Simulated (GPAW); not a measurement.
**K K-edge XANES of KBiO3 (Pm-3m)**

Aim: the near-edge shape at the K K edge of KBiO3 (Pm-3m), and what the core hole does to it.

Calculated with GPAW 26.7.0; X-ray absorption from dipole matrix elements to empty bands, plane-wave PAW LDA, without spin-orbit coupling.

## (1) The starting structure

Symmetry: Pm-3m, No. 221, cubic system. The conventional cell has a = 4.284 Å, b = 4.284 Å, c = 4.284 Å, α = 90.00°, β = 90.00°, γ = 90.00°. Nearest to Bi lie 6 O at 2.14 Å. K has 12 O at 3.03 Å nearest. Nearest to O lie 2 Bi at 2.14 Å and 4 K at 3.03 Å. Farther neighbours and most contacts between anions are not listed.

As a file:

```xyz
5
Lattice="4.2842 0.0000 0.0000 0.0000 4.2842 0.0000 0.0000 0.0000 4.2842" Properties=species:S:1:pos:R:3 pbc="T T T"
Bi    2.1421    2.1421    2.1421
K     0.0000    0.0000    0.0000
O     0.0000    2.1421    2.1421
O     2.1421    0.0000    2.1421
O     2.1421    2.1421    0.0000
```

## (2) Ground state of the crystal

A plain self-consistent run shows whether there is a gap, which decides the set-up of the core-hole run.

File scf.py:

```python
import numpy as np
from ase import Atoms
from ase.parallel import parprint, paropen
from gpaw import GPAW, PW, FermiDirac, Mixer, MixerDif, setup_paths
from gpaw.test import gen
setup_paths.insert(0, '.')
gen('K', name='nch1s', xcname='LDA', corehole=(1, 0, 0), write_xml=True)
from gpaw.mpi import world
world.barrier()

atoms = Atoms('BiKO3',
    cell=[[4.284204, 0, 0],
     [0, 4.284204, 0],
     [0, 0, 4.284204]],
    scaled_positions=[[0.5, 0.5, 0.5],
     [0, 0, 0],
     [0, 0.5, 0.5],
     [0.5, 0, 0.5],
     [0.5, 0.5, 0]],
    pbc=True)
atoms.calc = calc = GPAW(legacy_gpaw=True, mode=PW(500), xc='LDA', setups={1: 'nch1s'},
    kpts={'size': (6, 6, 6), 'gamma': True}, occupations=FermiDirac(0.05),
    charge=0, mixer=Mixer(0.1, 5, 50), maxiter=150,
    convergence={'density': 0.0001}, txt='scf.txt')
energy = atoms.get_potential_energy() + calc.get_reference_energy()
ef = calc.get_fermi_level()
out = dict(energy=energy, fermi=ef, forces=atoms.get_forces().tolist())
parprint(f'all-electron energy {energy:.4f} eV, Fermi level {ef:.4f} eV')
ev = np.array([[calc.get_eigenvalues(k, s) for k in range(len(calc.get_ibz_k_points()))] for s in range(calc.get_number_of_spins())])
out['homo'], out['lumo'], out['counts'] = ev[ev < ef].max(), ev[ev > ef].min(), sorted(set((ev < ef).sum((0, 2)).tolist()))
out['filled'] = (ev[:, 0] < ef).sum(1).tolist()
import json
with paropen('out.json', 'w') as f:
    json.dump(out, f)
```

On the command line:

```sh
$ OMP_NUM_THREADS=1 mpirun -n 4 gpaw python scf.py
```

Numbers of over 12 decimals in the logs are rounded to 6 here.

What it wrote:

```text
Input parameters:
  convergence: {density: 0.0001}
  kpts: {gamma: True,
         size: (6, 6, 6)}
  maxiter: 150
  mixer: {backend: pulay,
          beta: 0.1,
          method: separate,
          nmaxold: 5,
          weight: 50}
  mode: {ecut: 500.0,
         name: pw}
  occupations: {fixmagmom: False,
                name: fermi-dirac,
                width: 0.05}
  setups: {1: nch1s}

Initialize ...

[... PAW data sets ...]

Reference energy: -606962.741865  # eV

Spin-paired calculation

[... convergence settings ...]
Symmetries present (total): 48
  [... symmetry matrices ...]

216 k-points: 6 x 6 x 6 Monkhorst-Pack grid + [1/12,1/12,1/12]
20 k-points in the irreducible part of the Brillouin zone
       k-points in crystal coordinates                weights
   0:     0.00000000    0.00000000    0.00000000          1/216
   1:     0.16666667    0.00000000    0.00000000          6/216
   2:     0.16666667    0.16666667    0.00000000         12/216
   3:     0.16666667    0.16666667    0.16666667          8/216
   4:     0.33333333    0.00000000    0.00000000          6/216
   5:     0.33333333    0.16666667    0.00000000         24/216
   6:     0.33333333    0.16666667    0.16666667         24/216
   7:     0.33333333    0.33333333    0.00000000         12/216
   8:     0.33333333    0.33333333    0.16666667         24/216
   9:     0.33333333    0.33333333    0.33333333          8/216
          ...
  19:     0.50000000    0.50000000    0.50000000          1/216

Wave functions: Plane wave expansion
  Cutoff energy: 500.000 eV
  Number of coefficients (min, max): 1980, 2016
  Pulay-stress correction: 0.000000 eV/Ang^3 (de/decut=0.000000)
  Using FFTW library
  Wavefunction extrapolation:
    Improved wavefunction reuse through dual PAW basis

Occupation numbers: Fermi-Dirac:
  width: 0.0500  # eV

Eigensolver
   Davidson(niter=2)

Densities:
  Coarse grid: 24*24*24 grid
  Fine grid: 48*48*48 grid
  Total Charge: 0.000000

Density mixing:
  Method: separate
  Backend: pulay
  Linear mixing parameter: 0.1
  old densities: 5
  Width of damping distribution: 1.1
  Damping of long wavelength oscillations: 50

[... Hamiltonian set-up ...]
Number of atoms: 5
Number of atomic orbitals: 26
Number of bands in calculation: 26
Number of valence electrons: 42
Bands to converge: occupied

... initialized

Initializing position-dependent things.

Density initialized from atomic densities
Creating initial wave functions:
  26 bands from LCAO basis set

Positions:
   0 Bi     2.142102    2.142102    2.142102    ( 0.0000,  0.0000,  0.0000)
   1 K      0.000000    0.000000    0.000000    ( 0.0000,  0.0000,  0.0000)
   2 O      0.000000    2.142102    2.142102    ( 0.0000,  0.0000,  0.0000)
   3 O      2.142102    0.000000    2.142102    ( 0.0000,  0.0000,  0.0000)
   4 O      2.142102    2.142102    0.000000    ( 0.0000,  0.0000,  0.0000)

Unit cell:
           periodic     x           y           z      points  spacing
  1. axis:    yes    4.284204    0.000000    0.000000    24     0.1785
  2. axis:    yes    0.000000    4.284204    0.000000    24     0.1785
  3. axis:    yes    0.000000    0.000000    4.284204    24     0.1785

  Lengths:   4.284204   4.284204   4.284204
  Angles:   90.000000  90.000000  90.000000

Effective grid spacing dv^(1/3) = 0.1785

iter:   1   -32.408990
iter:   2   -30.704045   -1.02  -0.97
iter:   3   -29.188373   -0.85  -1.09
iter:   4   -29.160046   -1.64  -1.46
iter:   5   -29.089102   -2.16  -1.83
iter:   6   -29.083207   -3.74  -2.33
iter:   7   -29.080414c  -3.29  -2.46
iter:   8   -29.080309c  -3.97  -2.82
iter:   9   -29.079833c  -4.41  -2.89
iter:  10   -29.079801c  -5.22  -3.33
iter:  11   -29.079801c  -6.55  -3.77
iter:  12   -29.079796c  -6.89  -3.76
iter:  13   -29.079790c  -6.05  -3.80
iter:  14   -29.079790c  -7.14  -4.09c
iter:  15   -29.079793c  -6.90  -4.33c
iter:  16   -29.079790c  -7.36  -4.28c
iter:  17   -29.079790c  -8.45c -4.59c

Converged after 17 iterations.

Dipole moment: (0.000000, 0.000000, 0.000000) |e|*Ang

Energy contributions relative to reference atoms: (reference = -606962.741865)

Kinetic:        +23.778874
Potential:      -18.506493
External:        +0.000000
XC:             -31.650811
Entropy (-ST):   -0.018491
Local:           -2.692114
SIC:             +0.000000
--------------------------
Free energy:    -29.089036
Extrapolated:   -29.079790

Showing only first 2 kpts
 Kpt  Band  Eigenvalues  Occupancy
  0    19      2.49167    2.00000
  0    20      2.49167    2.00000
  0    21      2.49167    2.00000
  0    22      9.43826    0.00000

  1    19      2.46286    2.00000
  1    20      2.46286    2.00000
  1    21      2.57461    1.99999
  1    22      9.82501    0.00000

Fermi level: 3.21259

No gap
No difference between direct/indirect transitions

Forces in eV/Ang:
  0 Bi   -0.00000   -0.00000   -0.00000
  1 K    -0.00000   -0.00000   -0.00000
  2 O     0.00000    0.00000    0.00000
  3 O     0.00000    0.00000    0.00000
  4 O     0.00000    0.00000    0.00000
Scalar-relativistic atomic LDA calculation for K (Potassium, Z=19)
Core hole in 1s state (1s occupation: 2.0)
600 radial gridpoints.
|------------------------------------------------|
|------------------------------------------------|
[... the atom generator's iteration count ...]

Energy contributions:
-------------------------
Kinetic:     +603.629459
XC:           -31.781403
Potential:  -1172.356607
-------------------------
Total:       -600.508551

state      eigenvalue         ekin         rmax
-----------------------------------------------
1s^2.0 :  -129.023652   173.465960        0.053
2s^2.0 :   -12.943555    28.374506        0.319
2p^6.0 :   -10.290743    27.445434        0.263
3s^2.0 :    -1.292727     5.171372        1.076
3p^6.0 :    -0.692304     4.089400        1.153
4s^1.0 :    -0.089213     0.396780        4.027
-----------------------------------------------
(units: Bohr and Hartree)

Generating PAW setup
Kinetic energy of the core from tauc = 570.654399
Cutoffs:
rc(s)=2.120
rc(p)=2.090
rc(d)=1.770
rc(vbar)=2.070
rc(comp)=2.090
rc(nct)=2.120

Kinetic energy of the core states: 568.353535
Charge: 0.0
Core electrons: 10.0
Valence electrons: 9.0
Pseudo-core charge: 0.000523
Shape function alpha=2.289
Pseudo-electron charge 7.262086
state    eigenvalue         norm
--------------------------------
3s(2) :    -1.292727     0.968078
4s(1) :    -0.089213     0.996153
3p(6) :    -0.692304     0.721542
*p    :     0.307696
*d    :     0.000000
--------------------------------

Diagonalizing with gridspacing h=0.050

state   all-electron     PAW
-------------------------------
3s:      -1.292727    -1.293301
3p:      -0.692304    -0.693571
*d:                    0.006385
*f:                    0.053587
-------------------------------
all-electron energy -606991.8217 eV, Fermi level 3.2126 eV
```

The job ended after 7.9 s (4 MPI ranks of Arm Neoverse V2, shared host; peak memory 0.19 GiB; 31 s of CPU time).

The mesh shows no gap, so the system is treated as a metal and the core electron is put at the Fermi level (neutral cell).

## (3) Spectrum without a core hole, K atom 2

This cheap baseline ignores the attraction of the hole: it shows the absorber's empty states as they are in the ground state. The data set with a hole of occupation 0 only carries the core orbital.

The absorber has 12 O at 3.03 Å (cuboctahedral, site symmetry m-3m).

File xas.py:

```python
import numpy as np
from ase import Atoms
from ase.parallel import parprint, paropen
from gpaw import GPAW, PW, FermiDirac, Mixer, MixerDif, setup_paths
from gpaw.test import gen
setup_paths.insert(0, '.')
gen('K', name='nch1s', xcname='LDA', corehole=(1, 0, 0), write_xml=True)
from gpaw.mpi import world
world.barrier()

atoms = Atoms('BiKO3',
    cell=[[4.284204, 0, 0],
     [0, 4.284204, 0],
     [0, 0, 4.284204]],
    scaled_positions=[[0.5, 0.5, 0.5],
     [0, 0, 0],
     [0, 0.5, 0.5],
     [0.5, 0, 0.5],
     [0.5, 0.5, 0]],
    pbc=True)
atoms.calc = calc = GPAW(legacy_gpaw=True, mode=PW(500), xc='LDA', setups={1: 'nch1s'},
    kpts={'size': (8, 8, 8), 'gamma': True}, occupations=FermiDirac(0.1),
    charge=0, mixer=Mixer(0.1, 5, 50), maxiter=150,
    convergence={'density': 0.0001}, txt='scf.txt')
energy = atoms.get_potential_energy() + calc.get_reference_energy()
ef = calc.get_fermi_level()
out = dict(energy=energy, fermi=ef, forces=atoms.get_forces().tolist())
parprint(f'all-electron energy {energy:.4f} eV, Fermi level {ef:.4f} eV')
ev = np.array([[calc.get_eigenvalues(k, s) for k in range(len(calc.get_ibz_k_points()))] for s in range(calc.get_number_of_spins())])
out['homo'], out['lumo'], out['counts'] = ev[ev < ef].max(), ev[ev > ef].min(), sorted(set((ev < ef).sum((0, 2)).tolist()))
out['filled'] = (ev[:, 0] < ef).sum(1).tolist()

from ase.units import Ha
from gpaw.xas import dipole_matrix_elements
nb = int(calc.get_number_of_electrons() / 2) + 50
top, nb = nb, nb + 8 + nb // 12
nscf = calc.fixed_density(kpts={'size': (7, 7, 7), 'gamma': True}, nbands=nb,
    convergence={'bands': top, 'eigenstates': 1e-5}, maxiter=60, txt='nscf.txt')
cell = atoms.cell.array
ops = [cell.T @ U.T @ np.linalg.inv(cell.T) for U in nscf.wfs.kd.symmetry.op_scc]
E = np.arange(-25, 34, 0.1)
fwhm = np.interp(E, [4, 25], [0.9, 3.5])
Y, X, zero, highest = 0, 0, 1e9, 1e9
for spin in range(nscf.get_number_of_spins()):
    wfs = nscf.wfs
    A = dipole_matrix_elements(wfs.setups[1])
    eps = np.zeros((wfs.kd.nibzkpts, nb))
    d = np.zeros((3, A.shape[1], wfs.kd.nibzkpts, nb), complex)
    for kpt in wfs.kpt_u:
        if kpt.s == spin and 1 in kpt.P_ani:
            eps[kpt.k] = kpt.eps_n * Ha
            d[:, :, kpt.k] = (kpt.weight * wfs.nspins / 2) ** 0.5 * np.inner(A, kpt.P_ani[1])
    world.sum(eps)
    world.sum(d)
    T = np.einsum('amkn,bmkn->abkn', d, d.conj()).real
    T = sum(np.einsum('ai,ijkn,bj->abkn', R, T, R) for R in ops) / len(ops)
    empty = eps > ef
    zero, highest = min(zero, eps[empty].min()), min(highest, eps[:, top - 1].min())
    lines = [(eps, T, empty)] if spin == 0 else lines + [(eps, T, empty)]
for eps, T, empty in lines:
    f = np.einsum('aakn->akn', T).reshape(3, -1)
    x = eps.ravel() - zero
    w = np.interp(x, E, fwhm) / 2.35482
    g = np.exp(-0.5 * ((E[:, None] - x) / w) ** 2) / (w * (2 * np.pi) ** 0.5)
    Y = Y + (f * empty.ravel()) @ g.T
    X = X + (f * ~empty.ravel()) @ g.T
out.update(E=E.round(2).tolist(), xas=Y.tolist(), xes=X.tolist(), zero=zero, valid=highest - zero, nk=len(eps), nb=nb)
for i in range(0, len(E), 10):
    parprint(f'{E[i]:7.2f}', *(f'{v:10.3e}' for v in Y[:, i]))
import json
with paropen('out.json', 'w') as f:
    json.dump(out, f)
```

On the command line:

```sh
$ OMP_NUM_THREADS=1 mpirun -n 4 gpaw python xas.py
```

What it wrote:

```text
Input parameters:
  convergence: {density: 0.0001}
  kpts: {gamma: True,
         size: (8, 8, 8)}
  maxiter: 150
  mixer: {backend: pulay,
          beta: 0.1,
          method: separate,
          nmaxold: 5,
          weight: 50}
  mode: {ecut: 500.0,
         name: pw}
  occupations: {fixmagmom: False,
                name: fermi-dirac,
                width: 0.1}
  setups: {1: nch1s}

Initialize ...

[...]
*p    :     0.307696
*d    :     0.000000
--------------------------------

Diagonalizing with gridspacing h=0.050

state   all-electron     PAW
-------------------------------
3s:      -1.292727    -1.293301
3p:      -0.692304    -0.693571
*d:                    0.006385
*f:                    0.053587
-------------------------------
all-electron energy -606991.7982 eV, Fermi level 3.2732 eV
[...]
32.00  1.193e-06  1.193e-06  1.193e-06
  33.00  1.213e-06  1.213e-06  1.213e-06
[key lines of the parts left out:]
Converged after 15 iterations.
Dipole moment: (0.000000, 0.000000, 0.000000) |e|*Ang
Free energy:    -29.093134
Fermi level: 3.27316
```

It took 23 s on 4 MPI ranks; peak memory 0.24 GiB.

The K K spectrum, K atom 2, no core hole (energy from the lowest empty level; intensity scaled to a mean of 1 over the first 20 eV):

| E (eV) | intensity |
| --- | --- |
| -2.0 | 0.00 |
| -1.5 | 0.00 |
| -1.0 | 0.00 |
| -0.5 | 0.00 |
| 0.0 | 0.00 |
| 0.5 | 0.00 |
| 1.0 | 0.00 |
| 1.5 | 0.00 |
| 2.0 | 0.00 |
| 2.5 | 0.00 |
| 3.0 | 0.00 |
| 3.5 | 0.00 |
| 4.0 | 0.00 |
| 4.5 | 0.00 |
| 5.0 | 0.01 |
| 5.5 | 0.04 |
| 6.0 | 0.12 |
| 6.5 | 0.24 |
| 7.0 | 0.36 |
| 7.5 | 0.49 |
| 8.0 | 0.63 |
| 8.5 | 0.74 |
| 9.0 | 0.80 |
| 9.5 | 0.85 |
| 10.0 | 0.95 |
| 10.5 | 1.26 |
| 11.0 | 1.85 |
| 11.5 | 2.65 |
| 12.0 | 3.47 |
| 12.5 | 4.07 |
| 13.0 | 4.20 |
| 13.5 | 3.69 |
| 14.0 | 2.71 |
| 14.5 | 1.70 |
| 15.0 | 1.03 |
| 15.5 | 0.73 |
| 16.0 | 0.69 |
| 16.5 | 0.77 |
| 17.0 | 0.87 |
| 17.5 | 0.93 |
| 18.0 | 0.95 |
| 18.5 | 0.93 |
| 19.0 | 0.89 |
| 19.5 | 0.85 |
| 20.0 | 0.82 |
| 20.5 | 0.79 |
| 21.0 | 0.76 |
| 21.5 | 0.74 |
| 22.0 | 0.74 |
| 22.5 | 0.79 |
| 23.0 | 0.89 |
| 23.5 | 1.03 |
| 24.0 | 1.20 |
| 24.5 | 1.35 |
| 25.0 | 1.45 |
| 25.5 | 1.50 |
| 26.0 | 1.48 |
| 26.5 | 1.44 |
| 27.0 | 1.40 |
| 27.5 | 1.38 |
| 28.0 | 1.38 |
| 28.5 | 1.41 |
| 29.0 | 1.44 |
| 29.5 | 1.47 |
| 30.0 | 1.48 |
| 30.5 | 1.47 |
| 31.0 | 1.45 |
| 31.5 | 1.43 |
| 32.0 | 1.42 |

Main maxima below 30 eV (height): 12.9 eV (4.22), 17.9 eV (0.95) and 25.6 eV (1.50). A K edge sees empty p states on the absorber.

The same matrix elements for filled bands give the K K emission of K atom 2 (ground-state approximation; energy from the lowest empty level, largest value 1):

| E (eV) | emission |
| --- | --- |
| -24.00 | 0.00 |
| -23.25 | 0.00 |
| -22.50 | 0.00 |
| -21.75 | 0.00 |
| -21.00 | 0.00 |
| -20.25 | 0.00 |
| -19.50 | 0.00 |
| -18.75 | 0.00 |
| -18.00 | 0.00 |
| -17.25 | 0.00 |
| -16.50 | 0.00 |
| -15.75 | 0.00 |
| -15.00 | 0.00 |
| -14.25 | 0.00 |
| -13.50 | 0.00 |
| -12.75 | 0.00 |
| -12.00 | 0.01 |
| -11.25 | 0.46 |
| -10.50 | 0.78 |
| -9.75 | 0.03 |
| -9.00 | 0.00 |
| -8.25 | 0.00 |
| -7.50 | 0.00 |
| -6.75 | 0.00 |
| -6.00 | 0.00 |
| -5.25 | 0.00 |
| -4.50 | 0.00 |
| -3.75 | 0.00 |
| -3.00 | 0.00 |
| -2.25 | 0.01 |
| -1.50 | 0.01 |
| -0.75 | 0.01 |
| 0.00 | 0.00 |
| 0.75 | 0.00 |
| 1.50 | 0.00 |
| 2.25 | 0.00 |
| 3.00 | 0.00 |

Emission maxima: -10.8 eV (1.00).

## (4) Supercell without a hole, the energy reference

The photon energy needs a difference of total energies, so the cell and mesh of the coming hole run are first run without a hole.

Edit scf.py of step 2 so:

```diff
@@ -10,14 +10,29 @@
 
-atoms = Atoms('BiKO3',
-    cell=[[4.284204, 0, 0],
-     [0, 4.284204, 0],
-     [0, 0, 4.284204]],
-    scaled_positions=[[0.5, 0.5, 0.5],
+atoms = Atoms('Bi4K4O12',
+    cell=[[4.284204, 4.284204, 4.284204],
+     [-4.284204, 4.284204, -4.284204],
+     [-4.284204, 4.284204, 4.284204]],
+    scaled_positions=[[0.5, 0, 0],
+     [0, 0.5, 0],
+     [0.5, 0.5, 0.5],
+     [0, 0, 0.5],
      [0, 0, 0],
+     [0.5, 0.5, 0],
      [0, 0.5, 0.5],
      [0.5, 0, 0.5],
-     [0.5, 0.5, 0]],
+     [0.25, 0, 0.25],
+     [0.75, 0.5, 0.25],
+     [0.25, 0.5, 0.75],
+     [0.75, 0, 0.75],
+     [0.25, 0.75, 0],
+     [0.75, 0.25, 0],
+     [0.25, 0.25, 0.5],
+     [0.75, 0.75, 0.5],
+     [0.5, 0.25, 0.75],
+     [0, 0.75, 0.75],
+     [0.5, 0.75, 0.25],
+     [0, 0.25, 0.25]],
     pbc=True)
-atoms.calc = calc = GPAW(legacy_gpaw=True, mode=PW(500), xc='LDA', setups={1: 'nch1s'},
-    kpts={'size': (6, 6, 6), 'gamma': True}, occupations=FermiDirac(0.05),
+atoms.calc = calc = GPAW(legacy_gpaw=True, mode=PW(500), xc='LDA', setups={4: 'nch1s'},
+    kpts={'size': (4, 4, 4), 'gamma': True}, occupations=FermiDirac(0.1),
     charge=0, mixer=Mixer(0.1, 5, 50), maxiter=150,
```

On the command line:

```sh
$ OMP_NUM_THREADS=1 mpirun -n 4 gpaw python scf.py
```

What it wrote:

```text
Input parameters:
  convergence: {density: 0.0001}
  kpts: {gamma: True,
         size: (4, 4, 4)}
  maxiter: 150
  mixer: {backend: pulay,
          beta: 0.1,
          method: separate,
          nmaxold: 5,
          weight: 50}
  mode: {ecut: 500.0,
         name: pw}
  occupations: {fixmagmom: False,
                name: fermi-dirac,
                width: 0.1}
  setups: {4: nch1s}

Initialize ...

[...]
3s(2) :    -1.292727     0.968078
4s(1) :    -0.089213     0.996153
3p(6) :    -0.692304     0.721542
*p    :     0.307696
*d    :     0.000000
--------------------------------

Diagonalizing with gridspacing h=0.050

state   all-electron     PAW
-------------------------------
3s:      -1.292727    -1.293301
3p:      -0.692304    -0.693571
*d:                    0.006385
*f:                    0.053587
-------------------------------
all-electron energy -2427967.1812 eV, Fermi level 3.2730 eV
[key lines of the parts left out:]
Converged after 16 iterations.
Dipole moment: (-0.000000, 0.000000, -0.000000) |e|*Ang
Free energy:   -116.365018
Fermi level: 3.27296
```

The job ended after 60 s (4 MPI ranks; peak memory 0.4 GiB).

Reference energy: -2427967.181 eV with the cores included.

(Continued in part 2 of 3.)

[Banner, clock and machine lines of the logs are left out without a mark of their own.]

[Logs are printed without paths, hosts, clocks, repeated set-up lines and the standing remarks that a program may print on its own settings, such as how far it seeks lower states.]

[Hosts, paths, dates, database ids (printed as entryN), source tags and the programs' standing remarks are cut or masked in the printed files.]

[Lists of maxima count a maximum above −3 eV only where it reaches 4 % of the highest in the window and stands out from its surroundings by 2 % of it (1.5 % where it reaches 55 %); shoulders and weaker maxima are passed over, and of the rest the first, up to two pre-edge ones and the few strongest are named.]
